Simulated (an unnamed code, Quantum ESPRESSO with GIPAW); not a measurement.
# Shieldings and field gradients in CaC2

What would the 13C NMR spectrum of CaC2 look like, and which site gives which line?

Main program and level: Quantum ESPRESSO with GIPAW 8.0dev (patched build); DFT, PBE, plane-wave PAW (pslibrary 1.0.0 recipes), scalar-relativistic, GIPAW; a patched development version of the program.

## Step 1: The structure

It takes space group Immm (No. 71, orthorhombic). The conventional cell has a = 3.790 Å, b = 4.887 Å, c = 5.360 Å, α = 90.00°, β = 90.00°, γ = 90.00°. Nearest to Ca lie 8 C at 2.62 to 2.75 Å. Nearest to C lie 1 C at 1.26 Å and 4 Ca at 2.62 to 2.75 Å. Farther neighbours are not listed.

The cell is a computed entry of the Materials Project; it need not be the form that is stable at ambient conditions.

A relaxation of the atoms beforehand (unnamed code) moved none by more than 0.003 Å.

## Step 2: The SCF step

GIPAW is a response on top of the ground state, so the wavefunctions come first. Their errors pass straight into the induced current, hence the tight threshold. No empty states are asked for: the response is solved without them. The mesh has a spacing of 0.27 Å⁻¹ at most. The PAW files were made with ld1.x from the pslibrary 1.0.0 recipes, with GIPAW reconstruction switched on.

scf.in

```
&control
  calculation = 'scf'
  prefix = 'x'
  outdir = './tmp/'
  pseudo_dir = './'
/
&system
  ibrav = 0
  nat = 3
  ntyp = 2
  ecutwfc = 55
  ecutrho = 330
  nbnd = 9
/
&electrons
  conv_thr = 1.0d-10
  mixing_beta = 0.7
  electron_maxstep = 100
/
ATOMIC_SPECIES
  Ca 40.078 Ca.pbe-spn-kjpaw_psl.1.0.0-gipaw.UPF
  C 12.011 C.pbe-n-kjpaw_psl.1.0.0-gipaw.UPF
CELL_PARAMETERS angstrom
  -1.89487655 2.44326123 2.68013118
  1.89487655 -2.44326123 2.68013118
  1.89487655 2.44326123 -2.68013118
ATOMIC_POSITIONS crystal
  Ca 0.00000000 0.00000000 0.00000000
  C 0.62862936 0.50000000 0.12862936
  C 0.37137064 0.50000000 0.87137064
K_POINTS automatic
  8 8 8 0 0 0
```

The run is started by

```bash
$ mpirun -np 2 pw.x -nk 2 -in scf.in > scf.out
```

Output:

```text
using ibrav=0 with symmetry is DISCOURAGED, use correct ibrav instead

     bravais-lattice index     =            0
     lattice parameter (alat)  =       7.7325  a.u.
     unit-cell volume          =     334.9373 (a.u.)^3
     number of atoms/cell      =            3
     number of atomic types    =            2
     number of electrons       =        18.00
     number of Kohn-Sham states=            9
     kinetic-energy cutoff     =      55.0000  Ry
     charge density cutoff     =     330.0000  Ry
     scf convergence threshold =      1.0E-10
     mixing beta               =       0.7000
     number of iterations used =            8  plain     mixing
     Exchange-correlation= SLA-PW-PBX-PBC
                           (   1   4   3   4   0   0   0)
[...]
Ca               10.00    40.07800     Ca( 1.00)
     C                 4.00    12.01100     C ( 1.00)

      8 Sym. Ops., with inversion, found
[...]
number of k points=    95
[...]
Dense  grid:    33939 G-vectors     FFT dimensions: (  45,  45,  45)

     Smooth grid:    18431 G-vectors     FFT dimensions: (  40,  40,  40)

     Check: negative core charge=   -0.000008

     Initial potential from superposition of free atoms

     starting charge      17.9951, renormalised to      18.0000
     Starting wfcs are   16 randomized atomic wfcs

     Self-consistent Calculation

     iteration #  1     ecut=    55.00 Ry     beta= 0.70
     Davidson diagonalization with overlap
     ethr =  1.00E-02,  avg # of iterations =  2.0

     total energy              =    -170.17338133 Ry
     estimated scf accuracy    <       0.55061505 Ry

     iteration #  2     ecut=    55.00 Ry     beta= 0.70
     Davidson diagonalization with overlap
     ethr =  3.06E-03,  avg # of iterations =  4.4

     total energy              =    -170.36515035 Ry
     estimated scf accuracy    <       0.13272620 Ry

     iteration #  3     ecut=    55.00 Ry     beta= 0.70
     Davidson diagonalization with overlap
     ethr =  7.37E-04,  avg # of iterations =  3.6

     total energy              =    -170.38749360 Ry
     estimated scf accuracy    <       0.00987813 Ry

[...]
total energy              =    -170.40302595 Ry
[...]
iteration # 16     ecut=    55.00 Ry     beta= 0.70
     Davidson diagonalization with overlap
     ethr =  4.99E-12,  avg # of iterations =  6.7

     total energy              =    -170.40302595 Ry
     estimated scf accuracy    <          2.7E-09 Ry

     iteration # 17     ecut=    55.00 Ry     beta= 0.70
     Davidson diagonalization with overlap
     ethr =  4.99E-12,  avg # of iterations =  5.1

     End of self-consistent calculation
     [one-electron energies left out]

!    total energy              =    -170.40302595 Ry
     total all-electron energy =     -1513.202227 Ry
     estimated scf accuracy    <          9.5E-12 Ry

     The total energy is the sum of the following terms:
     one-electron contribution =     -30.52871194 Ry
     hartree contribution      =      21.83093677 Ry
     xc contribution           =     -21.22502264 Ry
     ewald contribution        =     -68.13521906 Ry
     one-center paw contrib.   =     -72.34500908 Ry

     convergence has been achieved in  17 iterations
[...]
JOB DONE.
```

It converged in 17 cycles to an estimated accuracy of 9e-12 Ry, on 95 irreducible k-points.

## Step 3: GIPAW: job nmr

The job finds the current that a weak uniform field induces (applied as a long wave, q_gipaw) and the field that this current makes at each nucleus. On atoms with p or d valence electrons much of the paramagnetic part arises close to the nucleus, where the PAW partial waves rebuild the true states. pawproj makes the reconstruction use the PAW data sets' own projectors.

nmr.in

```
&inputgipaw
  job = 'nmr'
  prefix = 'x'
  tmp_dir = './tmp/'
  restart_mode = 'from_scratch'
  verbosity = 'low'
  q_gipaw = 0.01
  spline_ps = .true.
  conv_threshold = 1.0d-14
  use_nmr_macroscopic_shape = .true.
  pawproj(1) = .true.
  pawproj(2) = .true.
/
```

The run is started by

```bash
$ mpirun -np 2 gipaw.x -in nmr.in > nmr.out
```

Output:

```text
[banner, memory and clock lines left out]
[a note of our patched build left out]

     Parallelizing q-star over 1 images

     IMPORTANT: XC functional enforced from input :
     Exchange-correlation= PBE
                           (   1   4   3   4   0   0   0)
     Any further DFT definition will be discarded
     Please, verify this is what you really want

     Check: negative core charge=   -0.000008
[...]
projs nearly linearly dependent: l=0  n1,n2= 1, 2  s=  0.99170024
[...]
alpha_pv=     77.3334 eV

     spline_ps is .false., expect some extrapolation errors

     q-space interpolation up to    66.00 Rydberg

     GIPAW job: nmr
     NMR macroscopic correction: yes
             0.6667          0.0000          0.0000
             0.0000          0.6667          0.0000
             0.0000          0.0000          0.6667
[...]
Computing the magnetic susceptibility     isolve=0    ethr=  0.1000E-13
     Starting from scratch
     k-point #    1 of    95      pool #  1
[...]
End of magnetic susceptibility calculation

     f-sum rule (1st term):
           -18.4141         -0.0000         -0.0000
            -0.0000        -18.3998         -0.0000
             0.0000          0.0000        -18.4201

     f-sum rule (2nd term):
            -0.3377         -0.0000          0.0000
             0.0000         -0.3522         -0.0000
             0.0000         -0.0000         -0.3316

     f-sum rule (should be   -18.7521):
           -18.7518         -0.0000         -0.0000
            -0.0000        -18.7520         -0.0000
             0.0000          0.0000        -18.7517

[... susceptibilities left out ...]
     Contributions to the NMR chemical shifts: -------------------------------

     Macroscopic shape contribution in ppm:                    5.70
             4.5823         -0.0000          0.0000
            -0.0000          6.7879         -0.0000
             0.0000          0.0000          5.7160

     Core contribution in ppm:

     Atom  1  Ca  pos: (  0.000000  0.000000  0.000000)  core sigma:        1265.05
     Atom  2  C   pos: ( -0.000000  0.153611  0.654994)  core sigma:         200.51
     Atom  3  C   pos: (  0.463086  0.443495  0.000000)  core sigma:         200.51

     Bare contribution in ppm:

     Atom  1  Ca  pos: (  0.000000  0.000000  0.000000)  bare sigma:          85.23
[...]
Atom  2  C   pos: ( -0.000000  0.153611  0.654994)  bare sigma:         -99.21
[...]
Atom  3  C   pos: (  0.463086  0.443495  0.000000)  bare sigma:         -99.21
[...]
Diamagnetic contribution in ppm:

     Atom  1  Ca  pos: (  0.000000  0.000000  0.000000)  dia sigma:          -4.22
[...]
Atom  2  C   pos: ( -0.000000  0.153611  0.654994)  dia sigma:           4.39
[...]
Atom  3  C   pos: (  0.463086  0.443495  0.000000)  dia sigma:           4.39
[...]
Paramagnetic contribution in ppm:

     Atom  1  Ca  pos: (  0.000000  0.000000  0.000000)  para sigma:        -594.29
[...]
Atom  2  C   pos: ( -0.000000  0.153611  0.654994)  para sigma:        -130.63
[...]
Atom  3  C   pos: (  0.463086  0.443495  0.000000)  para sigma:        -130.63
[...]
Paramagnetic US occ-occ contribution in ppm:

     Atom  1  Ca  pos: (  0.000000  0.000000  0.000000)  para_oo sigma:          -0.21
[...]
Atom  2  C   pos: ( -0.000000  0.153611  0.654994)  para_oo sigma:          -0.45
[...]
Atom  3  C   pos: (  0.463086  0.443495  0.000000)  para_oo sigma:          -0.45
[...]
Paramagnetic US L_R Q_R contribution in ppm:

     Atom  1  Ca  pos: (  0.000000  0.000000  0.000000)  para_lq sigma:         274.67
[...]
Atom  2  C   pos: ( -0.000000  0.153611  0.654994)  para_lq sigma:         -21.81
[...]
Atom  3  C   pos: (  0.463086  0.443495  0.000000)  para_lq sigma:         -21.81
[...]
Total NMR chemical shifts in ppm: ---------------------------------------
     (adopting the Simpson convention for anisotropy and asymmetry)-----------

     Atom  1  Ca  pos: (  0.000000  0.000000  0.000000)  Total sigma:        1031.93
          1003.8941         -0.0000         -0.0000
            -0.0000       1024.5768         -0.0000
            -0.0000          0.0000       1067.3306

     Ca      1    anisotropy:     53.10    eta:    0.5843
[...]
Atom  2  C   pos: ( -0.000000  0.153611  0.654994)  Total sigma:         -41.49
          -174.0734          0.0000          0.0000
            -0.0000        188.9554         -0.0000
             0.0000          0.0000       -139.3635

     C       2    anisotropy:    345.67    eta:    0.1506
[...]
Atom  3  C   pos: (  0.463086  0.443495  0.000000)  Total sigma:         -41.49
[... its tensor is left out ...]
```

The f-sum rule is met to 4.0e-4 of 18.8 (0.002 %). Converged shieldings require that this miss be small, but a small miss does not prove them.

From the symmetric part of each tensor, with principal values σ11 ≤ σ22 ≤ σ33: σ_iso is their mean, the span is σ33 − σ11 and the skew 3(σ_iso − σ22)/span. (gipaw.x prints an anisotropy in another convention.)

```csv
site,atom no.,atoms in cell,σ_iso (ppm),span (ppm),skew
Ca,1,1,1026,62,0.41
C,2,2,-47.2,360.8,0.81
```

The printed totals hold a macroscopic shape term of 5.7 ppm, which is taken off the shieldings here and below (some reference lines add a sphere's term back, as they say). It is the term of a spherical sample, from the valence susceptibility, a rough estimate, since the susceptibility converges slowly and lacks part of the PAW terms. Differences within the crystal don't depend on it, but shieldings of different compounds can't be compared to better than a few ppm without it.

In this run the largest span is that of C (site symmetry m2m), with principal values -178.7, -145.1 and 182.2 ppm. On C the most shielded direction lies along its short bond to C: a field along the bond can't mix the bonding orbital with those across it, so the paramagnetic term is smallest there.

How the isotropic values are made up (ppm). The core part is that of the free atom's core; bare is the current of the smooth valence states; the last two are what the PAW spheres add to the diamagnetic and the paramagnetic current:

```csv
site,core,bare,"reconstruction, dia","reconstruction, para"
Ca,1265.0,85.2,-4.2,-319.8
C,200.5,-99.2,4.4,-152.9
```

## Step 4: Electric field gradients

43Ca has a quadrupole moment, which couples to the field gradient and broadens the lines. The gradient is a property of the ground-state density and needs no response; it is taken from a second code that counts the whole PAW charge. C_Q = eQV_zz/h, with Q = -0.0408 barn for 43Ca.

This step: DFT, PBE, plane-wave PAW, default files (PAW set soft_2), scalar-relativistic, field gradients (unnamed code), on the same atoms.

input.yaml

```yaml
crystal:
  lattice:
    - [-1.894876555, 2.44326123, 2.68013118]
    - [1.894876555, -2.44326123, 2.68013118]
    - [1.894876555, 2.44326123, -2.68013118]
  atoms:
    - { symbol: Ca, position: [0.0, 0.0, 0.0] }
    - { symbol: C, position: [0.6286293623, 0.5, 0.1286293623] }
    - { symbol: C, position: [0.3713706377, 0.5, 0.8713706377] }
kpoints:
  mp_grid: { grid: [8, 8, 8] }
scf:
  occupations: { method: fixed }
hamiltonian:
  xc: pbe
output:
  forces: false
  stress: false
  efg: { quadrupole_moments_barn: { Ca: -0.0408 } }
```

The run is started by

```bash
$ dft run input.yaml --threads 2 --pin off --max-ram 4096MiB --backend cpu --events-out ev --progress --plain --runs-dir out
```

Output:

```text
[... set-up, SCF cycles and energies left out ...]
--- PAW observables at the nuclei: V_zz in 10²¹ V/m², potentials from the cell's mean, atoms counted from 1 ---
  atom   1  Ca V_zz =    -1.431649   η = 0.3518   by run symmetry: allowed   C_q = +1.4124 MHz
  atom   2  C  V_zz =    -6.405422   η = 0.0361   by run symmetry: allowed
  atom   3  C  V_zz =    -6.405422   η = 0.0361   by run symmetry: allowed
[the lines on potentials at the nuclei are left out]
```

Run time: 1.4 s. Hardware: 2 threads; peak memory 0.34 GiB; 2.5 s of CPU time.

gipaw.x (job efg) gives them too; on PAW files it lacks the augmentation charge of neighbouring atoms. V_zz in 10²¹ V/m²:

```csv
site,unnamed code,gipaw.x,"η_Q, first","η_Q, second"
Ca,-1.432,-1.456,0.35,0.34
C,-6.405,-7.335,0.04,0.02
```

Among gradients over 0.05 the ratio is farthest from one on C, by 15 %; the first column is used below.

Among nuclei of half-integer spin the second-order effect is largest for 43Ca on Ca (spin 7/2, C_Q 1.41 MHz): at 9.4 T it moves the centre of gravity of the MAS line by -7.3 ppm from δ_iso, and by a quarter of that at twice the field, by δ_Q = −(3/40)(C_Q/ν0)²(1 + η²/3)[I(I+1) − 3/4]/[I²(2I−1)²] × 10⁶ ppm with ν0 = 27.0 MHz.

## Step 5: NMR parameters by site

Spectra are read against a reference compound, and shifts rise as shieldings fall. A slope other than one corrects for the functional's tendency to overstate or understate differences of shielding.

Reference lines, from the same functional and files: 13C: δ = (172.7 − σ) / 1.041, zero at TMS, fitted to 5 measured values, from C, C3H4O4 and SiC, with a scatter of 1.3 ppm r.m.s., with σ taken with the shape term of a sphere (5.7 ppm here). Kinds of site that fitted badly were split off after the misses were seen, so the scatter is that of the points kept.

Covalently bonded atoms count as neighbours within 1.18 times the sum of their radii. Otherwise a cation's neighbours lie within 1.2 times its shortest bond (1.3 for large cations, each anion's radius taken off where they differ), and an anion's are the cations that count it.

```csv
site,atom no.,atoms in cell,surroundings,bonds (Å),δ_iso (ppm),C_Q (MHz),η_Q
Ca,1,1,CaC8,2.62 to 2.75,-,1.41,0.35
C,2,2,1 C neighbour,1.257,205.8,-,-
```

(Part 1 of 2 ends here.)

[Banner, clock, file and message-heading lines were taken out of the pw.x and gipaw.x logs.]

[Logs are printed without paths, hosts, clocks, repeated set-up lines and the standing remarks that a program may print on its own settings, such as how far it seeks lower states.]

[Hosts, paths, dates, database ids (printed as entryN), source tags and the programs' standing remarks are cut or masked in the printed files.]

[Where no reference line passes its bar on scatter, no shift is given, so a measured shift of this compound may stand uncompared.]
